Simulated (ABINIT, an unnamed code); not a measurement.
# Converging GW for BiTeI (P3m1) in ABINIT

What does each rung of G0W0 on BiTeI (P3m1) cost, and what does it buy?

Calculated with ABINIT 10.8.3; LDA and many-body steps on it, plane waves.

### 1. The structure

It takes space group P3m1 (No. 156, trigonal). The conventional cell has a = 4.339 Å, b = 4.339 Å, c = 6.854 Å, α = 90.00°, β = 90.00°, γ = 120.00°. Nearest to Bi lie 3 Te at 3.02 Å and 3 I at 3.25 Å. Nearest to Te lie 3 Bi at 3.02 Å. Nearest to I lie 3 Bi at 3.25 Å. Farther neighbours and most contacts between anions are not listed.

 The runs that relaxed it are not among those shown. Spin-orbit coupling is left out unless a step names it.

### 2. Empty states on the mesh, 3×3×2 mesh, 808 bands

This step: ABINIT 10.8.3; DFT, LDA, plane waves, norm-conserving pseudopotentials.

The sums over transitions need many empty states on a uniform mesh; this step solves for them.

Contents of run.abi:

```
acell 3*1.0 Angstrom
rprim 
  4.339000001720 -0.000000000399 0.000000000000
  -2.169500000514 3.757684228710 0.000000000000
  0.000000000000 0.000000000000 6.854000000000
ntypat 3
znucl 83 52 53
natom 3
typat 1 2 3
xred 
  -0.000000000000 -0.000000000000 0.921045105949
  0.666666666667 0.333333333333 0.674954292903
  0.333333333333 0.666666666667 0.223300591148
pp_dirpath "pseudos"
pseudos "Bi.upf, Te.upf, I.upf"
ecut 34
ngkpt 3 3 2
nshiftk 1
shiftk 0 0 0
kptopt 1
chksymbreak 0
iscf -2
irdden 1
istwfk *1
nband 808
nbdbuf 72
tolwfr 1e-09
nstep 60
prtvol 0
indata_prefix "in"
outdata_prefix "out"
tmpdata_prefix "tmp"
```

Run with:

```
> OMP_NUM_THREADS=1 mpirun -n 8 abinit run.abi > log
```

Numbers of over 12 decimals in the logs are rounded to 6 here.

The program printed:

```text
.Version 10.8.3 of ABINIT. v10.8.2 released Aug 2026.

 Symmetries : space group P3 m 1 (#156); Bravais hP (primitive hexag.)
[... echo of the input left out ...]
== DATASET  1 ==================================================================
-   mpi_nproc: 8, omp_nthreads: 1 (-1 if OMP is not activated)
-    --> not optimal distribution: autoparal keyword recommended in input file <--

--- !DatasetInfo
iteration_state: {dtset: 1, }
dimensions: {natom: 3, nkpt: 6, mband: 808, nsppol: 1, nspinor: 1, nspden: 1, mpw: 7173, }
cutoff_energies: {ecut:  34.0, pawecutdg:  -1.0, }
[...]
7.54460    7.54950    7.54973    7.56215    7.56563    7.56995    7.57078    7.58041
   7.58481    7.58685    7.58951    7.59802    7.60030    7.64402    7.64924    7.65841
 prteigrs : prtvol=0 or 1, do not print more k-points.

== END DATASET(S) ==============================================================
================================================================================

 -outvars: echo values of variables after computation  --------
            nband         808
             nkpt           6
          spgroup         156
 [... the other variables as echoed above ...]

 Calculation completed.
```

The job ended after 12 min (8 MPI ranks of Arm Neoverse V1, shared host; peak memory 1.4 GiB; 1.6 h of CPU time).

This step gave:

```yaml
gap: 1.118 eV
k_of_the_valence_top: 0, 0, 0.5
k_of_the_conduction_bottom: 0, 0, 0.5
least_direct_gap: 1.118 eV
k_points_computed: 6
lowest_point_of_the_top_converged_band_above_the_valence_top: 187.6837 eV
```

On this mesh the gap is 1.118 eV.

The density comes from a self-consistent run that is not shown.

### 3. Screening, 3×3×2 mesh, 108 bands, screening to 95.2 eV

The RPA dielectric matrix is built and inverted for each q.

This step: RPA screening on LDA, plane waves, norm-conserving pseudopotentials.

run.abi, as its differences from that of step 2:

```diff
@@ -21,10 +21,11 @@
 chksymbreak 0
-iscf -2
-irdden 1
 istwfk *1
-nband 808
-nbdbuf 72
-tolwfr 1e-09
-nstep 60
-prtvol 0
+occopt 1
+irdwfk 1
+optdriver 3
+nband 108
+ecuteps 3.5
+inclvkb 2
+awtr 1
+symchi 1
 indata_prefix "in"
```

The program printed:

```text
.Version 10.8.3 of ABINIT. v10.8.2 released Aug 2026.

 Symmetries : space group P3 m 1 (#156); Bravais hP (primitive hexag.)
[... echo of the input left out ...]
== DATASET  1 ==================================================================
-   mpi_nproc: 8, omp_nthreads: 1 (-1 if OMP is not activated)

--- !DatasetInfo
iteration_state: {dtset: 1, }
dimensions: {natom: 3, nkpt: 6, mband: 108, nsppol: 1, nspinor: 1, nspden: 1, mpw: 7173, }
cutoff_energies: {ecut:  34.0, pawecutdg:  -1.0, }
electrons: {nelect:   3.80000000E+01, charge:   0.00000000E+00, occopt:   1.00000000E+00, tsmear:   1.00000000E-02, }

 SCREENING: Calculation of the susceptibility and dielectric matrices

 Based on a program developped by R.W. Godby, V. Olevano, G. Onida, and L. Reining.
 Incorporated in ABINIT by V. Olevano, G.-M. Rignanese, and M. Torrent.
.Using double precision arithmetic ; gwpc =  8

[... cell and pseudopotentials left out ...]
--------------------------------------------------------------------------------

 ==== K-mesh for the wavefunctions ====
 Number of points in the irreducible wedge :     6
[... list of points left out ...]
 Together with  6 symmetry operations and time-reversal symmetry
 yields    18 points in the full Brillouin Zone.

 ==== Q-mesh for the screening function ====
 Number of points in the irreducible wedge :     6
[... list of points left out ...]
 Together with  6 symmetry operations and time-reversal symmetry
 yields    18 points in the full Brillouin Zone.

 setmesh: FFT mesh size selected  =    25x   25x   45
          total number of points  =        28125

 vcoul_init : cutoff-mode = AUXILIARY_FUNCTION
 q-points for optical limit:   1
     1)      0.000010    0.000020    0.000030

- screening: taking advantage of time-reversal symmetry
- Maximum band index for partially occupied states nbvw = 19
- Remaining bands to be divided among processors   nbcw = 89
- Number of bands treated by each node ~11

 Number of electrons calculated from density =   38.0000; Expected =   38.0000
 average of density, n =  0.050389
 r_s =    1.6795
 omega_plasma =   21.6532 [eV]

 calculating chi0 at frequencies [eV] :
  1    0.000000E+00    0.000000E+00
  2    0.000000E+00    2.165320E+01

--------------------------------------------------------------------------------
  q-point number  1        q = ( 0.000000, 0.000000, 0.000000) [r.l.u.]
--------------------------------------------------------------------------------
[... chi0 elements left out ...]
 For q-point:  0.000010 0.000020 0.000030
  dielectric constant =  15.5957
  dielectric constant without local fields =  18.9351

  Average fulfillment of the sum rule on Im[epsilon] for q-point    1 :     71.72  [%]
[... wings left out ...]
  q-point number  2        q = ( 0.333333, 0.000000, 0.000000) [r.l.u.]
--------------------------------------------------------------------------------
[... chi0 elements left out ...]
  Average fulfillment of the sum rule on Im[epsilon] for q-point    2 :     79.61  [%]

 [... 4 further q-points ...]
```

Run time: 16 s. Hardware: 8 MPI ranks; peak memory 1.5 GiB; 2.1 min of CPU time.

Numbers from this step:

| Item | Value |
| --- | --- |
| ε∞ with local fields, on this mesh, along the program's q direction | 15.60 |
| the same without local fields | 18.94 |
| plasma frequency | 21.65 eV |
| plane waves in the screening matrix | 245 |

Local fields lower ε∞ by 18 %. On a Γ-centred mesh this coarse the value itself is usually too large, while a short band sum pulls it down.

### 4. 108 bands, 95.2 eV

The self-energy is evaluated for the states that the input lists, and the levels follow from it, in one-shot runs by the linearised quasiparticle equation.

This step: G0W0 on LDA, plane waves, norm-conserving pseudopotentials.

run.abi, as its differences from that of step 3:

```diff
@@ -24,8 +24,17 @@
 irdwfk 1
-optdriver 3
+optdriver 4
 nband 108
+gwcalctyp 0
+ecutsigx 34
+symsigma 1
+nkptgw 2
+kptgw 
+  0.0000000000 0.0000000000 0.5000000000
+  0.0000000000 0.0000000000 0.0000000000
+bdgw 
+  17 22
+  17 22
 ecuteps 3.5
-inclvkb 2
-awtr 1
-symchi 1
+irdscr 1
+ppmodel 1
 indata_prefix "in"
```

The program printed:

```text
.Version 10.8.3 of ABINIT. v10.8.2 released Aug 2026.

 Symmetries : space group P3 m 1 (#156); Bravais hP (primitive hexag.)
[... echo of the input left out ...]
== DATASET  1 ==================================================================
-   mpi_nproc: 8, omp_nthreads: 1 (-1 if OMP is not activated)

--- !DatasetInfo
iteration_state: {dtset: 1, }
dimensions: {natom: 3, nkpt: 6, mband: 108, nsppol: 1, nspinor: 1, nspden: 1, mpw: 7173, }
cutoff_energies: {ecut:  34.0, pawecutdg:  -1.0, }
electrons: {nelect:   3.80000000E+01, charge:   0.00000000E+00, occopt:   1.00000000E+00, tsmear:   1.00000000E-02, }

 SIGMA: Calculation of the GW corrections

 Based on a program developped by R.W. Godby, V. Olevano, G. Onida, and L. Reining.
 Incorporated in ABINIT by V. Olevano, G.-M. Rignanese, and M. Torrent.
.Using double precision arithmetic ; gwpc =  8

[... cell and pseudopotentials left out ...]
--------------------------------------------------------------------------------

 ==== K-mesh for the wavefunctions ====
 Number of points in the irreducible wedge :     6
[... list of points left out ...]
 Together with  6 symmetry operations and time-reversal symmetry
 yields    18 points in the full Brillouin Zone.

 ==== Q-mesh for screening function ====
 Number of points in the irreducible wedge :     6
[... list of points left out ...]
 Together with  6 symmetry operations and time-reversal symmetry
 yields    18 points in the full Brillouin Zone.

 vcoul_init : cutoff-mode = AUXILIARY_FUNCTION
 q-points for optical limit:   1
     1)      0.000010    0.000020    0.000030
 setmesh: FFT mesh size selected  =    40x   40x   72
          total number of points  =       115200

 Number of electrons calculated from density =   38.0000; Expected =   38.0000
 average of density, n =  0.050389
 r_s =    1.6795
 omega_plasma =   21.6532 [eV]

 === KS Band Gaps ===
  >>>> For spin  1
   Minimum direct gap =   1.1181 [eV], located at k-point      :   0.0000  0.0000  0.5000
   Fundamental gap    =   1.1181 [eV], Top of valence bands at :   0.0000  0.0000  0.5000
                                       Bottom of conduction at :   0.0000  0.0000  0.5000
 SIGMA fundamental parameters:
 PLASMON POLE MODEL  1
 number of plane-waves for SigmaX                 7173
 number of plane-waves for SigmaC and W            245
 number of plane-waves for wavefunctions          7173
 number of bands                                   108
 number of independent spin polarizations            1
 number of spinorial components                      1
 number of k-points in IBZ                           6
 number of q-points in IBZ                           6
 number of symmetry operations                       6
 number of k-points in BZ                           18
 number of q-points in BZ                           18
 number of frequencies for dSigma/dE                 9
 frequency step for dSigma/dE [eV]                0.25
 number of omega for Sigma on real axis              0
 max omega for Sigma on real axis  [eV]           0.00
 zcut for avoiding poles [eV]                     0.10

 EPSILON^-1 parameters (SCR file):
 dimension of the eps^-1 matrix on file            245
 dimension of the eps^-1 matrix used               245
 number of plane-waves for wavefunctions          7173
 number of bands                                   108
 number of q-points in IBZ                           6
 number of frequencies                               2
 number of real frequencies                          1
 number of imag frequencies                          1

 matrix elements of self-energy operator (all in [eV])

 Perturbative Calculation

--- !SelfEnergy_ee
iteration_state: {dtset: 1, }
kpoint     : [   0.000,    0.000,    0.500, ]
spin       : 1
KS_gap     :    1.118
QP_gap     :    1.552
Delta_QP_KS:    0.434
data: !SigmaeeData |
     Band     E0 <VxcDFT>   SigX SigC(E0)      Z dSigC/dE  Sig(E)    E-E0       E
       17   2.320 -11.982 -14.297   1.894   0.780  -0.282 -12.310  -0.329   1.991
       18   2.320 -11.982 -14.297   1.894   0.780  -0.282 -12.310  -0.329   1.991
       19   2.933 -12.013 -13.441   1.178   0.785  -0.274 -12.209  -0.197   2.736
       20   4.051 -10.935  -7.905  -2.732   0.796  -0.257 -10.698   0.237   4.288
       21   4.757 -11.357  -8.547  -2.587   0.791  -0.264 -11.181   0.176   4.933
       22   4.757 -11.357  -8.547  -2.587   0.791  -0.264 -11.181   0.176   4.933

--- !SelfEnergy_ee
iteration_state: {dtset: 1, }
kpoint     : [   0.000,    0.000,    0.000, ]
spin       : 1
KS_gap     :    2.321
QP_gap     :    2.956
Delta_QP_KS:    0.635
data: !SigmaeeData |
     Band     E0 <VxcDFT>   SigX SigC(E0)      Z dSigC/dE  Sig(E)    E-E0       E
[...]
20   4.503 -10.960  -7.843  -2.764   0.791  -0.265 -10.680   0.280   4.783
       21   5.048 -11.603  -8.733  -2.636   0.789  -0.268 -11.419   0.185   5.232
       22   5.048 -11.603  -8.733  -2.636   0.789  -0.268 -11.419   0.185   5.232

== END DATASET(S) ==============================================================
================================================================================

 -outvars: echo values of variables after computation  --------
           etotal      0.0000000000E+00
            nband         108
             nkpt           6
          spgroup         156
 [... the other variables as echoed above ...]

 Calculation completed.
```

It took 7.3 s on 8 MPI ranks; peak memory 1.2 GiB; 58 s of CPU time.

Numbers from this step:

| Property | Result |
| --- | --- |
| G0W0 gap on the points computed | 1.552 eV |
| starting gap on the mesh | 1.118 eV |
| k of the valence top | 0, 0, 0.5 |
| k of the conduction bottom | 0, 0, 0.5 |
| Z at the valence top | 0.785 |
| Z at the conduction bottom | 0.796 |
| least direct G0W0 gap on the computed points | 1.552 eV |

The gap on the mesh goes from 1.12 eV to 1.55 eV, a correction of +0.43 eV.

### 5. Screening, 3×3×2 mesh, 311 bands, screening to 176.9 eV

This step: RPA screening on LDA, plane waves, norm-conserving pseudopotentials.

run.abi, as its differences from that of step 4:

```diff
@@ -24,17 +24,8 @@
 irdwfk 1
-optdriver 4
-nband 108
-gwcalctyp 0
-ecutsigx 34
-symsigma 1
-nkptgw 2
-kptgw 
-  0.0000000000 0.0000000000 0.5000000000
-  0.0000000000 0.0000000000 0.0000000000
-bdgw 
-  17 22
-  17 22
-ecuteps 3.5
-irdscr 1
-ppmodel 1
+optdriver 3
+nband 311
+ecuteps 6.5
+inclvkb 2
+awtr 1
+symchi 1
 indata_prefix "in"
```

The program printed:

```text
.Version 10.8.3 of ABINIT. v10.8.2 released Aug 2026.

 Symmetries : space group P3 m 1 (#156); Bravais hP (primitive hexag.)
[... echo of the input left out ...]
== DATASET  1 ==================================================================
-   mpi_nproc: 8, omp_nthreads: 1 (-1 if OMP is not activated)

--- !DatasetInfo
iteration_state: {dtset: 1, }
dimensions: {natom: 3, nkpt: 6, mband: 311, nsppol: 1, nspinor: 1, nspden: 1, mpw: 7173, }
cutoff_energies: {ecut:  34.0, pawecutdg:  -1.0, }
electrons: {nelect:   3.80000000E+01, charge:   0.00000000E+00, occopt:   1.00000000E+00, tsmear:   1.00000000E-02, }

 SCREENING: Calculation of the susceptibility and dielectric matrices

 Based on a program developped by R.W. Godby, V. Olevano, G. Onida, and L. Reining.
 Incorporated in ABINIT by V. Olevano, G.-M. Rignanese, and M. Torrent.
.Using double precision arithmetic ; gwpc =  8

[... cell and pseudopotentials left out ...]
--------------------------------------------------------------------------------

 ==== K-mesh for the wavefunctions ====
 Number of points in the irreducible wedge :     6
[... list of points left out ...]
 Together with  6 symmetry operations and time-reversal symmetry
 yields    18 points in the full Brillouin Zone.

 ==== Q-mesh for the screening function ====
 Number of points in the irreducible wedge :     6
[... list of points left out ...]
 Together with  6 symmetry operations and time-reversal symmetry
 yields    18 points in the full Brillouin Zone.

 setmesh: FFT mesh size selected  =    27x   27x   50
          total number of points  =        36450

 vcoul_init : cutoff-mode = AUXILIARY_FUNCTION
 q-points for optical limit:   1
     1)      0.000010    0.000020    0.000030

- screening: taking advantage of time-reversal symmetry
- Maximum band index for partially occupied states nbvw = 19
- Remaining bands to be divided among processors   nbcw = 292
- Number of bands treated by each node ~36

 Number of electrons calculated from density =   38.0000; Expected =   38.0000
 average of density, n =  0.050389
 r_s =    1.6795
 omega_plasma =   21.6532 [eV]

 calculating chi0 at frequencies [eV] :
  1    0.000000E+00    0.000000E+00
  2    0.000000E+00    2.165320E+01

--------------------------------------------------------------------------------
  q-point number  1        q = ( 0.000000, 0.000000, 0.000000) [r.l.u.]
--------------------------------------------------------------------------------
[... chi0 elements left out ...]
 For q-point:  0.000010 0.000020 0.000030
  dielectric constant =  15.6336
  dielectric constant without local fields =  18.9607

  Average fulfillment of the sum rule on Im[epsilon] for q-point    1 :    116.10  [%]
[... wings left out ...]
  q-point number  2        q = ( 0.333333, 0.000000, 0.000000) [r.l.u.]
--------------------------------------------------------------------------------
[... chi0 elements left out ...]
  Average fulfillment of the sum rule on Im[epsilon] for q-point    2 :    124.61  [%]

 [... 4 further q-points ...]
```

Elapsed: 87 s, on 8 MPI ranks; peak memory 2.6 GiB.

This step gave:

| Item | Value |
| --- | --- |
| ε∞ with local fields, on this mesh, along the program's q direction | 15.63 |
| the same without local fields | 18.96 |
| plasma frequency | 21.65 eV |
| plane waves in the screening matrix | 603 |

(Part 1 of 2 ends here.)

[Paths, hosts, dates, memory and timing lines, banners, echoed tables and standing remarks are left out of the program output.]

[Logs are printed without paths, hosts, clocks, repeated set-up lines and the standing remarks that a program may print on its own settings, such as how far it seeks lower states.]

[Runs of the session that timed out or met a known fault of the program may be left out.]

[Hosts, paths, dates, database ids (printed as entryN), source tags and the programs' standing remarks are cut or masked in the printed files.]

[G0W0 gaps are taken among the corrected bands and points alone; a level outside them can change the order at an edge.]

[Where the unnamed code stands beside ABINIT at settings called matched, ABINIT's density can come from a denser mesh and the files from another edition; pairs whose starting gaps differed by over 0.03 eV were left out, so agreement reads better than it is.]
